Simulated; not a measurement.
## NbSeS monolayer: the Hubbard U worked by hand

Given the printed responses of NbSeS monolayer, obtain U by hand and check it against the program.

Method: PBE, U by linear response; plane waves, U on orthogonalised atomic orbitals unless named otherwise, collinear spin, no spin–orbit coupling.

### Step 1. Starting point

The cell holds 3 atoms: 1 Nb, 1 Se and 1 S. Its edges and angles: a = 3.436 Å, b = 3.436 Å, c = 18.229 Å, α = 90.0°, β = 90.0°, γ = 120.0°. It derives from NbSeS. one layer cut from the bulk crystal, unrelaxed, 15 A of vacuum. Vacuum lies along c.

The cell comes from a database of computed structures, and need not be the one that the compound takes in experiment.

### Step 2. The response run

Contents of input.yaml:

```yaml
crystal:
  lattice:
    - [3.436156854, 2.89e-07, 0.0]
    - [-1.718078677, 2.975798982, 0.0]
    - [0.0, 0.0, 18.228785]
  atoms:
    - { symbol: Nb, position: [0.0, 0.0, 0.505791], spin: 0.5 }
    - { symbol: Se, position: [0.333333333, 0.666666667, 0.411437] }
    - { symbol: S, position: [0.333333333, 0.666666667, 0.588563] }
magnetization:
  spin_polarized: true
kpoints:
  mp_grid: { grid: [6, 6, 1] }
hamiltonian:
  xc: pbe
  hubbard:
    sites: [{ species: Nb, l: d, u_eff: linear-response }]
    projectors: ortho-atomic
    lr: { qmesh: [3, 3, 1] }
scf:
  occupations: { method: fermi_dirac, width: 0.05 }
output:
  eigenvalues: true
```

Command:

```bash
dft run input.yaml --threads 4 --pin off --max-ram 8192MiB --backend cpu --events-out ev --progress --plain --runs-dir out
```

Numbers of over 12 decimals in the logs are rounded to 6 here.

What it wrote:

```text
Engine: dft, aarch64-unknown-linux-gnu
Pseudopotentials: kind: paw
Pseudopotential: Nb, paw, valence charge 13, recommended cutoff 420 eV (normal), Nb.paw
Pseudopotential: Se, paw, valence charge 16, recommended cutoff 420 eV (normal), Se.paw
Pseudopotential: S, paw, valence charge 6, recommended cutoff 420 eV (normal), S.paw
Functional definition: PBE
  parameter kappa = 0.804
[...]
k-point 0 ↑: bands = [... 14 lower, -1.9092, -1.6518, -1.6518, -0.3262, 2.2395, 2.2395, 2.3331, 2.3331]
  k-point 1 ↑: bands = [... 14 lower, -2.8008, -2.0145, -1.4469, -0.7188, 1.6537, 1.9605, 2.1486, 2.8077]
  k-point 2 ↑: bands = [... 14 lower, -3.0713, -1.8404, -1.8253, -1.4572, 1.4894, 1.5681, 2.8162, 3.5608]
  k-point 6 ↓: bands = [... 14 lower, -3.5330, -2.9564, -2.0359, 0.8289, 2.6434, 3.2101, 3.8410, 4.3605]
Occupation matrices written to <dir>
[key lines of the parts left out:]
SCF converged after 18 iterations
Magnetization: 0.9993 μB (17.9996 up, 17.0004 down)
Free energy (F): -10922.990380 eV
Fermi energy:    -0.108797 eV
```

Elapsed: 23 s, on 4 threads of Arm Neoverse V1, shared host; peak memory 0.7 GiB.

The cell holds one Nb shell, so at each wavevector the bare response χ₀ and the screened one χ are single numbers (electrons per eV of shift):

| q (fractions) | weight | χ₀ | χ |
| --- | --- | --- | --- |
| 0 0 0 | 0.111 | -0.6437 | -0.224 |
| 0 0.333 0 | 0.667 | -1.328 | -0.2699 |
| 0.333 0.333 0 | 0.222 | -1.092 | -0.2747 |

### Step 3. U from the wavevectors

In the supercell that the mesh stands for, the matrices χ₀ and χ are diagonal in q. The on-site element of χ₀⁻¹ − χ⁻¹ is then the weighted mean of 1/χ₀(q) − 1/χ(q):

| q | 1/χ₀ | 1/χ | difference (eV) | × weight |
| --- | --- | --- | --- | --- |
| 0 0 0 | -1.554 | -4.464 | 2.911 | 0.323 |
| 0 0.333 0 | -0.753 | -3.705 | 2.952 | 1.968 |
| 0.333 0.333 0 | -0.916 | -3.640 | 2.725 | 0.605 |

The sum is U = 2.90 eV.

### Step 4. What came out

* U by hand: 2.90 eV
* the program's plain matrix element: 2.90 eV
* the U that it reports: 2.92 eV

In words: The hand sum gives 2.90 eV against the program's plain element of 2.90 eV; it reports 2.92 eV, after a correction for the finite mesh. The point q = 0 alone, where all images are shifted together, would give 2.91 eV. Inverting the averaged responses instead, 1/⟨χ₀⟩ − 1/⟨χ⟩ = 2.93 eV, leaves out how a shift on one site moves its neighbours. U belongs to the state on which the response was measured and to the projectors (ortho-atomic); the state printed in the log is the closing SCF at the computed U.

[Logs and program files are shortened in this print: banners, set-up blocks, solver, clock and traceback lines can be left out without a mark of their own.]

[Logs are printed without paths, hosts, clocks, repeated set-up lines and the standing remarks that a program may print on its own settings, such as how far it seeks lower states.]

[Hosts, paths, dates, database ids (printed as entryN), source tags and the programs' standing remarks are cut or masked in the printed files.]

[Where a cell is said to come from a database of computed structures, the database is the Materials Project.]
